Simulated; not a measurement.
## The substitutional impurity Fe_Si in SiC (F-43m) at charge 0

Aim: the structure, spin and electronic states of Fe_Si in SiC (F-43m) with charge 0. The model is a cell of 54 host atoms with 1 Si taken out and 1 Fe put in.

Main program and level: unnamed code; plane-wave PAW DFT, r2SCAN; relaxation and single points of a defect supercell.

### 1. The structure

The cell holds 54 atoms: 26 Si, 27 C and 1 Fe. Cell: a = 9.242 Å, b = 9.242 Å, c = 9.242 Å, α = 60.0°, β = 60.0°, γ = 60.0°. It derives from SiC (space group F-43m). Nearest the centre at fractional (0.333, 0.667, 0.667): Fe35 at 0.00 Å, C30 at 1.89 Å, C34 at 1.89 Å, C36 at 1.89 Å, C18 at 1.89 Å, Si25 at 3.08 Å, Si23 at 3.08 Å, Si13 at 3.08 Å.

Coordinates:

```xyz
54
Lattice="0.0000 6.5349 6.5349 6.5349 0.0000 6.5349 6.5349 6.5349 0.0000" Properties=species:S:1:pos:R:3 pbc="T T T"
Si    0.0000    0.0000    0.0000
C     1.0891    1.0891    1.0891
Si    2.1783    2.1783    0.0000
C     3.2674    3.2674    1.0891
Si    4.3566    4.3566    0.0000
C     5.4457    5.4457    1.0891
Si    2.1783    0.0000    2.1783
C     3.2674    1.0891    3.2674
Si    4.3566    2.1783    2.1783
C     5.4457    3.2674    3.2674
Si    6.5349    4.3566    2.1783
C     7.6240    5.4457    3.2674
Si    4.3566    0.0000    4.3566
C     5.4457    1.0891    5.4457
Si    6.5349    2.1783    4.3566
C     7.6240    3.2674    5.4457
Si    8.7132    4.3566    4.3566
C     9.8023    5.4457    5.4457
Si    0.0000    2.1783    2.1783
C     1.0891    3.2674    3.2674
Si    2.1783    4.3566    2.1783
C     3.2674    5.4457    3.2674
Si    4.3566    6.5349    2.1783
C     5.4457    7.6240    3.2674
Si    2.1783    2.1783    4.3566
C     3.2674    3.2674    5.4457
Si    4.3566    4.3566    4.3566
C     5.4457    5.4457    5.4457
Si    6.5349    6.5349    4.3566
C     7.6240    7.6240    5.4457
Si    4.3566    2.1783    6.5349
C     5.4457    3.2674    7.6240
Si    6.5349    4.3566    6.5349
C     7.6240    5.4457    7.6240
Fe    8.7132    6.5349    6.5349
C     9.8023    7.6240    7.6240
Si    0.0000    4.3566    4.3566
C     1.0891    5.4457    5.4457
Si    2.1783    6.5349    4.3566
C     3.2674    7.6240    5.4457
Si    4.3566    8.7132    4.3566
C     5.4457    9.8023    5.4457
Si    2.1783    4.3566    6.5349
C     3.2674    5.4457    7.6240
Si    4.3566    6.5349    6.5349
C     5.4457    7.6240    7.6240
Si    6.5349    8.7132    6.5349
C     7.6240    9.8023    7.6240
Si    4.3566    4.3566    8.7132
C     5.4457    5.4457    9.8023
Si    6.5349    6.5349    8.7132
C     7.6240    7.6240    9.8023
Si    8.7132    8.7132    8.7132
C     9.8023    9.8023    9.8023
```

Screening for the image-charge correction: ε∞ = 7.06, ε0 = 10.43, computed on the host (DFPT, PBEsol, on the r2SCAN cell), and a cell off the functional's own equilibrium shifts the ionic part.

The cell's shortest repeat is 9.2 Å.

Spin is on, and the cell's moment is fixed at 2 μB.

### 2. Relaxing the atoms, r2SCAN

Random displacements of about 0.05 Å break the site symmetry at the start, so that the relaxation can reach a distorted minimum if there is one. Forces are taken on a 2×2×2 shifted mesh. The moment is locked at 2 μB to get this spin state; other moments, where tried, are runs of their own.

Input file q0_M2.relax/input.yaml:

```yaml
crystal:
  lattice:
    - [0.0, 2.17829624, 2.17829624]
    - [2.17829624, 0.0, 2.17829624]
    - [2.17829624, 2.17829624, 0.0]
  atoms:
    - { symbol: Si, position: [0.0, 0.0, 0.0] }
    - { symbol: C, position: [0.25, 0.25, 0.25] }
  supercell: [3, 3, 3]
  defects: [{ substitution: { at: 34, symbol: Fe } }]
basis:
  ecutwfc: 500
  xc_grid: 2
hamiltonian:
  xc: r2scan
  pseudopotentials: { kind: paw, paw: { folder: soft_1 } }
kpoints:
  mp_grid: { grid: [2, 2, 2], shift: [0.5, 0.5, 0.5] }
magnetization:
  spin_polarized: true
  initial_magnetization: 2
  spin_locking: { lock_magnetization: hard }
scf:
  occupations: { method: fixed }
  max_iter: 80
output:
  forces: true
  charged_corrections: { epsilon: 7.06, static_epsilon: 10.43 }
relax:
  f_tol: 0.02
  max_steps: 80
  random_displacement: { amplitude: 0.05, seed: 3697 }
checkpoint:
  write: "../q0_M2.relax.run"
  compress: false
  write_wavefunctions: true
  write_every: 100000
```

Command:

```
> dft run input.yaml --threads 4 --pin off --max-ram 7536MiB --backend cpu --events-out ev --progress --plain --runs-dir out
```

Numbers of over 12 decimals in the logs are rounded to 6 here.

The program printed:

```text
[... repeated set-up lines and file paths are left out, and long positions are rounded to six places ...]
Warning: This run holds its total moment fixed (magnetization.spin_locking.lock_magnetization: hard) and mixes its density by anderson or broyden (scf.mixing.algorithm, typed or taken by auto). [...]
Engine: dft, aarch64-unknown-linux-gnu
Pseudopotentials: kind: paw
Pseudopotential: Si, paw, valence charge 4, recommended cutoff 500 eV (meta_gga), soft_1/Si.paw
Pseudopotential: C, paw, valence charge 4, recommended cutoff 500 eV (meta_gga), soft_1/C.paw
Pseudopotential: Fe, paw, valence charge 16, recommended cutoff 500 eV (meta_gga), soft_1/Fe.paw
Functional definition: r2SCAN
  parameter k0 = 0.174
  parameter k1 = 0.065
  parameter a1 = 4.9479
  exchange = r2scan_x(k0 = k0, k1 = k1, a1 = a1)
  correlation = r2scan_c
Crystal: 54 atoms, lattice volume = 558.142 Å³
Basis set: ecut = 500 eV, 14163 PW (Γ), exchange–correlation on 144×144×144 points (8 copies of the dense FFT grid, shifted against one another)
Bands: 169, of which v1, the nominal top of the filled ones, is band 114 counted from 1 (113 counted from 0)
Symmetry: 1 space group operations
k-points: 4 of 8 (time reversal used)
Non-local potential: Si, projectors of the file, l = 0: 2, l = 1: 2, l = 2: 1
Non-local potential: C, projectors of the file, l = 0: 2, l = 1: 2, l = 2: 1
Non-local potential: Fe, projectors of the file, l = 0: 3, l = 1: 2, l = 2: 3, l = 3: 1
PAW form: soft (Blöchl's): semilocal exchange-correlation on the pseudo side does not see the compensation charge
PAW frozen core: Si, regenerated for the run's functional (the file was generated under x = pbe(κ = 0.804, μ = 0.219515), c = pbe(β = 0.066725))
PAW frozen core: C, regenerated for the run's functional (the file was generated under x = pbe(κ = 0.804, μ = 0.219515), c = pbe(β = 0.066725))
PAW frozen core: Fe, regenerated for the run's functional (the file was generated under x = pbe(κ = 0.804, μ = 0.219515), c = pbe(β = 0.066725))
PAW one-centre angular grid: Si, 302 points (default); XC on 160 Gauss nodes
PAW one-centre angular grid: C, 302 points (default); XC on 219 of its mesh's 2255 points in the sphere
PAW one-centre angular grid: Fe, 590 points (default); XC on 160 Gauss nodes
Initial density: superposition of atomic densities (chi_scale 0.1, normalization cell, long waves kept (reshape's long-wave potential 0.17 eV rms))
Starting moments: Σ|m| = 2 μB on 54 of 54 sites
Initial wavefunctions: pseudopotential atomic-orbital guess
Functional: x = r2scan, c = r2scan; τ floored in thin density (d = 2e-4 eV/Å³)
SCF iter   1: F=—  HF=-27944.082929 eV  |F-HF|=—  |Δ(HF+E_count)|=         —  Δρ=8.00e-2 (↑8.00e-2 ↓7.31e-2)  dr2=1.73e2  dr2_τ=3.56e0  dr2_m=2.73e-1  M=2.000 μB ∫|m|=2.001 μB  β_m=1.20  ethr=3.10e-3  ⟨swp⟩=4.0  Hψ=4612  notcnv=0  defer=416
preconditioner: auto → Resta (q_TF=auto, 2.350 Å⁻¹)  ε∞=4.1  [insulator: Δε(μ)=0.029 eV  Ē_g=13.265 eV  n_scr=112 (ndim 8)  ℏωp=23.3 eV  f_vac=0.000  ε∞_Penn≈4.1]
spin=Collinear: Resta preconditioning applied to the charge; magnetization (m = ρ↑ − ρ↓) channel mixes plain (no charge-response kernel on spin).
SCF iter   2: F=—  HF=-27918.664847 eV  |F-HF|=—  |Δ(HF+E_count)|=    2.54e1  Δρ=7.38e-2 (↑5.65e-2 ↓7.38e-2)  dr2=1.03e2  dr2_τ=3.87e-1  dr2_m=8.45e-1  M=2.000 μB ∫|m|=2.099 μB  β_m=1.20  ethr=3.10e-3  ⟨swp⟩=4.0  Hψ=2457  notcnv=0  defer=418  κ⁻¹=1.0e0(r=1)
SCF iter   3: F=—  HF=-27910.907315 eV  |F-HF|=—  |Δ(HF+E_count)|=    7.76e0  Δρ=4.98e-2 (↑3.93e-2 ↓4.98e-2)  dr2=5.65e1  dr2_τ=1.74e-1  dr2_m=3.85e-1  M=2.000 μB ∫|m|=2.029 μB  β_m=1.20  ethr=3.10e-3  ⟨swp⟩=4.2  Hψ=2439  notcnv=0  defer=412  κ⁻¹=7.7e-2(r=2)
SCF iter   4: F=—  HF=-27905.868843 eV  |F-HF|=—  |Δ(HF+E_count)|=    5.04e0  Δρ=1.90e-2 (↑1.40e-2 ↓1.90e-2)  dr2=3.20e0  dr2_τ=1.78e-2  dr2_m=3.13e-1  M=2.000 μB ∫|m|=2.054 μB  β_m=1.20  ethr=3.10e-3  ⟨swp⟩=3.0  Hψ=2387  notcnv=0  defer=420  κ⁻¹=8.1e-3(r=3)
SCF iter   5: F=—  HF=-27906.014390 eV  |F-HF|=—  |Δ(HF+E_count)|=   1.46e-1  Δρ=1.04e-2 (↑9.79e-3 ↓1.04e-2)  dr2=1.23e0  dr2_τ=7.92e-3  dr2_m=1.52e-2  M=2.000 μB ∫|m|=2.078 μB  β_m=1.20  ethr=1.41e-3  ⟨swp⟩=2.0  Hψ=1454  notcnv=0  defer=416  κ⁻¹=8.6e-4(r=4)
SCF iter   6: F=—  HF=-27906.517612 eV  |F-HF|=—  |Δ(HF+E_count)|=   5.03e-1  Δρ=4.87e-3 (↑4.53e-3 ↓4.87e-3)  dr2=2.13e-1  dr2_τ=2.18e-3  dr2_m=3.70e-3  M=2.000 μB ∫|m|=2.259 μB  β_m=1.20  ethr=5.39e-4  ⟨swp⟩=2.5  Hψ=1900  notcnv=0  defer=423  κ⁻¹=2.7e-4(r=5)
SCF iter   7: F=—  HF=-27906.703275 eV  |F-HF|=—  |Δ(HF+E_count)|=   1.86e-1  Δρ=2.65e-3 (↑2.65e-3 ↓1.41e-3)  dr2=3.64e-2  dr2_τ=1.01e-3  dr2_m=5.79e-3  M=2.000 μB ∫|m|=2.373 μB  β_m=1.20  ethr=9.36e-5  ⟨swp⟩=2.5  Hψ=1955  notcnv=0  defer=424  κ⁻¹=7.9e-5(r=6)
SCF iter   8: F=—  HF=-27906.797234 eV  |F-HF|=—  |Δ(HF+E_count)|=   9.40e-2  Δρ=1.74e-3 (↑9.73e-4 ↓1.74e-3)  dr2=1.22e-2  dr2_τ=1.09e-4  dr2_m=3.65e-3  M=2.000 μB ∫|m|=2.403 μB  β_m=1.20  ethr=1.60e-5  ⟨swp⟩=2.6  Hψ=2063  notcnv=0  defer=424  κ⁻¹=4.5e-5(r=7)
SCF iter   9: F=—  HF=-27906.813340 eV  |F-HF|=—  |Δ(HF+E_count)|=   1.61e-2  Δρ=1.30e-3 (↑7.82e-4 ↓1.30e-3)  dr2=7.49e-3  dr2_τ=8.85e-5  dr2_m=1.52e-3  M=2.000 μB ∫|m|=2.433 μB  β_m=1.20  ethr=5.36e-6  ⟨swp⟩=2.5  Hψ=1896  notcnv=0  defer=424  κ⁻¹=1.6e-6(r=8)
SCF iter  10: F=—  HF=-27906.826444 eV  |F-HF|=—  |Δ(HF+E_count)|=   1.31e-2  Δρ=6.11e-4 (↑5.78e-4 ↓6.11e-4)  dr2=2.18e-3  dr2_τ=4.25e-5  dr2_m=2.20e-4  M=2.000 μB ∫|m|=2.481 μB  β_m=1.20  ethr=3.28e-6  ⟨swp⟩=2.8  Hψ=2100  notcnv=0  defer=424  κ⁻¹=1.1e-6(r=8)
SCF iter  11: F=—  HF=-27906.834979 eV  |F-HF|=—  |Δ(HF+E_count)|=   8.54e-3  Δρ=2.08e-4 (↑2.08e-4 ↓1.86e-4)  dr2=2.24e-4  dr2_τ=5.76e-6  dr2_m=2.61e-5  M=2.000 μB ∫|m|=2.528 μB  β_m=1.20  ethr=9.56e-7  ⟨swp⟩=2.8  Hψ=2016  notcnv=0  defer=424  κ⁻¹=1.2e-6(r=8)
SCF iter  12: F=—  HF=-27906.835903 eV  |F-HF|=—  |Δ(HF+E_count)|=   9.23e-4  Δρ=1.60e-4 (↑1.27e-4 ↓1.60e-4)  dr2=8.52e-5  dr2_τ=1.91e-6  dr2_m=3.14e-5  M=2.000 μB ∫|m|=2.534 μB  β_m=1.20  ethr=9.83e-8  ⟨swp⟩=2.0  Hψ=1883  notcnv=0  defer=424  κ⁻¹=2.1e-5(r=8)
SCF iter  13: F=—  HF=-27906.836563 eV  |F-HF|=—  |Δ(HF+E_count)|=   6.60e-4  Δρ=1.62e-4 (↑7.56e-5 ↓1.62e-4)  dr2=6.86e-5  dr2_τ=1.06e-6  dr2_m=2.34e-5  M=2.000 μB ∫|m|=2.544 μB  β_m=1.20  ethr=3.74e-8  ⟨swp⟩=2.4  Hψ=2017  notcnv=0  defer=424  κ⁻¹=7.7e-6(r=8)
SCF iter  14: F=—  HF=-27906.836928 eV  |F-HF|=—  |Δ(HF+E_count)|=   3.65e-4  Δρ=1.61e-4 (↑4.66e-5 ↓1.61e-4)  dr2=6.78e-5  dr2_τ=8.80e-7  dr2_m=2.10e-5  M=2.000 μB ∫|m|=2.552 μB  β_m=1.20  ethr=3.01e-8  ⟨swp⟩=2.8  Hψ=1891  notcnv=0  defer=424  κ⁻¹=8.1e-6(r=8)
[...]
SCF iter   2: F=—  HF=-27908.695206 eV  |F-HF|=—  |Δ(HF+E_count)|=   1.62e-3  Δρ=3.42e-4 (↑3.36e-4 ↓3.42e-4)  dr2=2.72e-3  dr2_τ=7.79e-6  dr2_m=1.95e-5  M=2.000 μB ∫|m|=2.782 μB  β_m=1.20  ethr=2.23e-6  ⟨swp⟩=2.0  Hψ=2344  notcnv=0  defer=424  κ⁻¹=1.0e0(r=1)
SCF iter   3: F=—  HF=-27908.694899 eV  |F-HF|=—  |Δ(HF+E_count)|=   3.07e-4  Δρ=2.30e-4 (↑2.30e-4 ↓2.14e-4)  dr2=1.10e-3  dr2_τ=3.54e-6  dr2_m=6.65e-6  M=2.000 μB ∫|m|=2.782 μB  β_m=1.20  ethr=1.19e-6  ⟨swp⟩=2.0  Hψ=1073  notcnv=0  defer=424  κ⁻¹=1.6e-1(r=2)
SCF iter   4: F=—  HF=-27908.694818 eV  |F-HF|=—  |Δ(HF+E_count)|=   8.13e-5  Δρ=9.67e-5 (↑9.67e-5 ↓9.33e-5)  dr2=1.73e-4  dr2_τ=1.07e-6  dr2_m=2.03e-6  M=2.000 μB ∫|m|=2.782 μB  β_m=1.20  ethr=4.84e-7  ⟨swp⟩=2.0  Hψ=1784  notcnv=0  defer=419  κ⁻¹=7.5e-2(r=3)
SCF iter   5: F=—  HF=-27908.694850 eV  |F-HF|=—  |Δ(HF+E_count)|=   3.24e-5  Δρ=4.99e-5 (↑4.99e-5 ↓4.99e-5)  dr2=3.95e-5  dr2_τ=2.24e-7  dr2_m=4.56e-7  M=2.000 μB ∫|m|=2.783 μB  β_m=1.20  ethr=7.60e-8  ⟨swp⟩=2.0  Hψ=1873  notcnv=0  defer=401  κ⁻¹=7.2e-3(r=4)
SCF iter   6: F=—  HF=-27908.694600 eV  |F-HF|=—  |Δ(HF+E_count)|=   2.50e-4  Δρ=3.12e-5 (↑3.12e-5 ↓3.07e-5)  dr2=1.29e-5  dr2_τ=7.83e-8  dr2_m=2.60e-7  M=2.000 μB ∫|m|=2.783 μB  β_m=1.20  ethr=1.73e-8  ⟨swp⟩=2.0  Hψ=1874  notcnv=0  defer=390  κ⁻¹=2.9e-3(r=5)
SCF iter   7: F=—  HF=-27908.694606 eV  |F-HF|=—  |Δ(HF+E_count)|=   6.58e-6  Δρ=1.56e-5 (↑1.56e-5 ↓1.21e-5)  dr2=2.76e-6  dr2_τ=1.73e-8  dr2_m=7.76e-8  M=2.000 μB ∫|m|=2.783 μB  β_m=1.20  ethr=5.65e-9  ⟨swp⟩=2.2  Hψ=1742  notcnv=0  defer=391  κ⁻¹=2.1e-4(r=6)
SCF iter   8: F=—  HF=-27908.694608 eV  |F-HF|=—  |Δ(HF+E_count)|=   1.49e-6  Δρ=7.91e-6 (↑6.97e-6 ↓7.91e-6)  dr2=7.30e-7  dr2_τ=6.72e-9  dr2_m=6.26e-9  M=2.000 μB ∫|m|=2.783 μB  β_m=1.20  ethr=1.21e-9  ⟨swp⟩=2.0  Hψ=1874  notcnv=0  defer=391  κ⁻¹=7.1e-5(r=7)
SCF iter   9: F=—  HF=-27908.694609 eV  |F-HF|=—  |Δ(HF+E_count)|=   7.27e-7  Δρ=3.32e-6 (↑2.71e-6 ↓3.32e-6)  dr2=1.12e-7  dr2_τ=1.02e-9  dr2_m=3.46e-9  M=2.000 μB ∫|m|=2.783 μB  β_m=1.20  ethr=3.20e-10  ⟨swp⟩=2.0  Hψ=1874  notcnv=0  defer=391  κ⁻¹=1.2e-5(r=8)
SCF iter  10: F=-27908.694609 eV  HF=-27908.694609 eV  |F-HF|=7.51e-8  |Δ(HF+E_count)|=   1.11e-7  Δρ=2.13e-6 (↑1.71e-6 ↓2.13e-6)  dr2=3.64e-8  dr2_τ=3.82e-10  dr2_m=1.70e-9  M=2.000 μB ∫|m|=2.783 μB  ethr=4.39e-11  ⟨swp⟩=4.0  Hψ=3369  notcnv=0
SCF 5 converged in 10 iterations: F = -27908.694609 eV  dr2 = 3.64e-8
relax step   5: F+E_penalty+E_count = -27908.69460886 eV  Δ(F+E_penalty+E_count) = -1.914e-3 eV  max|allowed force component| = 1.927e-2 eV/Å  Δτ_max = 0.0090 Å  (10 SCF iters, accepted)
NSCF: frozen V_eff on 4 k-points
the band table was solved once a step of the walk had ended and its energy, with any forces and stress, was formed, with the checks that follow a solve (7819 applications of the Hamiltonian). They found nothing against the state; [...]
iter 1 solved again at ethr=1.60e-11 eV; its pass at ethr=3.10e-3 eV (dr2=3.64e-8 eV) is discarded
SCF iter   1: F=—  HF=-27908.694609 eV  |F-HF|=—  |Δ(HF+E_count)|=         —  Δρ=2.13e-6 (↑1.71e-6 ↓2.13e-6)  dr2=3.64e-8  dr2_τ=3.82e-10  dr2_m=1.70e-9  M=2.000 μB ∫|m|=2.783 μB  β_m=1.20  ethr=1.60e-11  ⟨swp⟩=1.0  Hψ=3776  notcnv=0
SCF iter   2: F=-27908.694609 eV  HF=-27908.694609 eV  |F-HF|=6.07e-8  |Δ(HF+E_count)|=   3.39e-8  Δρ=1.81e-6 (↑1.37e-6 ↓1.81e-6)  dr2=2.39e-8  dr2_τ=2.30e-10  dr2_m=1.04e-9  M=2.000 μB ∫|m|=2.783 μB  ethr=1.59e-11  ⟨swp⟩=3.0  Hψ=3208  notcnv=0
SCF 6 converged in 2 iterations: F = -27908.694609 eV  dr2 = 2.39e-8
NSCF: frozen V_eff on 4 k-points
the band table was solved once a step of the walk had ended and its energy, with any forces and stress, was formed, with the checks that follow a solve (4974 applications of the Hamiltonian). They found nothing against the state; [...]
SCF converged after 2 iterations
Stability not checked: this state was not tested for a lower state beside it, because the mixer in use, unlike msr1, does not test its closes by its own steps (another_mixer; see scf.mixing.algorithm and scf.lower_state_search)
Magnetization: 2.0000 μB (115.0000 up, 113.0000 down)
Absolute magnetization: 2.7871 μB (∫|ρ↑−ρ↓|, with the PAW one-centre terms)
Spin contamination: 0.2278 ħ² per cell (⟨S²⟩ above its minimum at these occupations)
Per-site moments (μB) at R_I (Å): [(0.000176387, 0.777861), (-0.000314871, 0.777813), (0.000241575, 0.778124), [... 51 left out ...]
Free energy (F): -27908.694609 eV
Harris-Foulkes:  -27908.694609 eV  (|F-HF|=6.07e-8)
Internal energy: -27908.694609 eV  (E = F + TS)
E sigma→0 (E₀):  -27908.694609 eV
Fermi energy:    10.704522 (↑ 10.704522, ↓ 10.475735) eV
--- Per-component energies (eV) ---
  E_band       = 324.309857
  E_kinetic    = 3894.130838
  E_local      = -6516.720566  (includes V_loc(G=0)·N_el)
  E_nonlocal   = 1460.769934
  E_hartree    = 2604.860532
  E_xc         = -2788.935177
  E_vxc        = -3282.460653  (∫ρ·V_xc dr)
  E_paw        = -17613.108888  (= ΣΔE_a)
  E_vpaw       = -598.013626  (= ΣTr[D̂ρ^β])
  E_aug_tail   = -0.000827  (compensation charges beyond the density's cutoff)
  E_vtau       = 156.883796  (kinetic-family band-sum trace: ∫τ·v_τ [+ j·A + Jᵃ·Aᵃ] dr)
  E_ewald      = -8946.744825
  E_core_change = -2.945629  (= ΣΔE_core)
  E_smearing   = -0.000000  (= −TS)
  E_closure    = 0.000000  (closes the sum)
  Σ components = -27908.694609   (vs F -27908.694609, Δ=0.00e0)
--- Forces (eV/Å), atoms counted from 1 ---
  atom   1  Si     0.00070397    -0.00115286    -0.00069069
  atom   2  C     -0.00071047    -0.00050766     0.00010859
  [... 2 atoms left out ...]
  atom   5  Si     0.00423042    -0.00348849     0.00610229
  [... 7 atoms left out ...]
  atom  13  Si     0.00223174     0.00038782    -0.00239420
  [... 4 atoms left out ...]
  atom  18  C     -0.00227513     0.01051118     0.00664376
  [... 4 atoms left out ...]
  atom  23  Si    -0.00137862     0.00388041     0.00118030
  [... 6 atoms left out ...]
  atom  30  C     -0.00251811     0.00071045     0.00368898
  atom  31  Si    -0.00040307     0.00015999     0.00024003
  [... 2 atoms left out ...]
  atom  34  C     -0.00252469     0.00095309     0.00696307
  atom  35  Fe     0.00593351    -0.00696612    -0.01940364
  atom  36  C      0.00061012    -0.00058302     0.00560145
  [... 16 atoms left out ...]
  atom  53  Si     0.00059575     0.00010413    -0.00121902
  [... 1 atom left out ...]
  max |Σ_I F_I| component: 3.85e-3 eV/Å
--- Band table (eV; the first three rows and the last of 8) ---
  k-point 0 ↑: bands = ["-81.7351", "-47.3267", "-45.9938", "-45.9924", [... 161 left out ...] "18.2567", "18.3051", "18.3308", "18.3339"]
  k-point 1 ↑: bands = ["-81.7351", "-47.3267", "-45.9938", "-45.9924", [... 161 left out ...] "18.0524", "18.1129", "18.1676", "18.2258"]
  [... further k-points left out ...]
--- Relaxed structure (5 steps of the walk, 4 accepted, 0 SCFs on fresh bases) ---
  F+E_penalty+E_count = -27908.69460886 eV   max|allowed force component| = 1.927e-2 eV/Å
  atoms:
    - { symbol: Si, position: [0.000771, -1.8290935887401826e-5, -0.000431] }
    - { symbol: C, position: [0.084058, 0.083413, 0.082934] }
    [... 2 atoms left out ...]
    - { symbol: Si, position: [0.001192, 0.001148, 0.665474] }
    [... 7 atoms left out ...]
    - { symbol: Si, position: [0.001854, 0.666226, -0.000509] }
    [... 4 atoms left out ...]
    - { symbol: C, position: [0.077251, 0.753271, 0.750617] }
    [... 4 atoms left out ...]
    - { symbol: Si, position: [0.333558, -0.000225, 0.665833] }
    [... 6 atoms left out ...]
    - { symbol: C, position: [0.420598, 0.409646, 0.752884] }
    - { symbol: Si, position: [0.333301, 0.665872, 0.000564] }
    [... 2 atoms left out ...]
    - { symbol: C, position: [0.418385, 0.753291, 0.409463] }
    - { symbol: Fe, position: [0.334069, 0.666339, 0.665969] }
    - { symbol: C, position: [0.420111, 0.750661, 0.752380] }
    [... 16 atoms left out ...]
    - { symbol: Si, position: [0.668324, 0.665874, 0.665553] }
    [... 1 atom left out ...]
```

Elapsed: 6.4 min, on 4 threads of Arm Neoverse V1, shared host; peak memory 3.4 GiB; 25 min of CPU time.

Relaxation path:

| step | energy less that of the first step (eV) | largest force component (eV/Å) |
| --- | --- | --- |
| 1 | 0.0000 | 2.0410 |
| 2 | -1.3644 | 1.1941 |
| 3 | -1.8554 | 0.0973 |
| 4 | -1.8541 | 0.1118 |
| 5 | -1.8573 | 0.0193 |

Relaxation step 4 was tried and not accepted.

The atoms that moved most (Å, from the sites as typed, ahead of the random displacement, the mean shift of all atoms taken out):

| atom | dx | dy | dz | length |
| --- | --- | --- | --- | --- |
| C30 | -0.025 | 0.042 | -0.025 | 0.055 |
| C34 | -0.023 | -0.038 | 0.028 | 0.053 |
| C18 | 0.028 | -0.038 | -0.023 | 0.052 |
| C36 | 0.022 | 0.036 | 0.022 | 0.047 |
| Si21 | 0.011 | -0.003 | 0.002 | 0.011 |
| Si5 | 0.002 | -0.002 | 0.010 | 0.011 |
| Si25 | 0.010 | 0.003 | -0.002 | 0.010 |
| Si31 | 0.001 | 0.001 | -0.010 | 0.010 |

The largest force component ends at 0.0193 eV/Å, within the tolerance of 0.02 eV/Å. The energy fell by 1.86 eV, counted from the randomly displaced start.

Neighbours of Fe35 at the end:

| atom | distance (Å) |
| --- | --- |
| C34 | 1.936 |
| C30 | 1.937 |
| C36 | 1.938 |
| C18 | 1.938 |
| Si29 | 3.071 |
| Si51 | 3.074 |
| Si13 | 3.076 |
| Si23 | 3.079 |
| Si33 | 3.080 |
| Si17 | 3.081 |
| Si47 | 3.082 |
| Si25 | 3.084 |
| Si21 | 3.084 |
| Si53 | 3.085 |
| Si5 | 3.085 |
| Si31 | 3.087 |

(Continued in part 2 of 2.)

[Logs are printed without paths, hosts, clocks, repeated set-up lines and the standing remarks that a program may print on its own settings, such as how far it seeks lower states.]

[Hosts, paths, dates, database ids (printed as entryN), source tags and the programs' standing remarks are cut or masked in the printed files.]

[A defect's name tells the site on which it was built; relaxed atoms can leave that site.]

[For some hosts the program warned that the k-mesh of the response run may be too coarse for force constants and the static dielectric constant; such warnings are not shown here.]
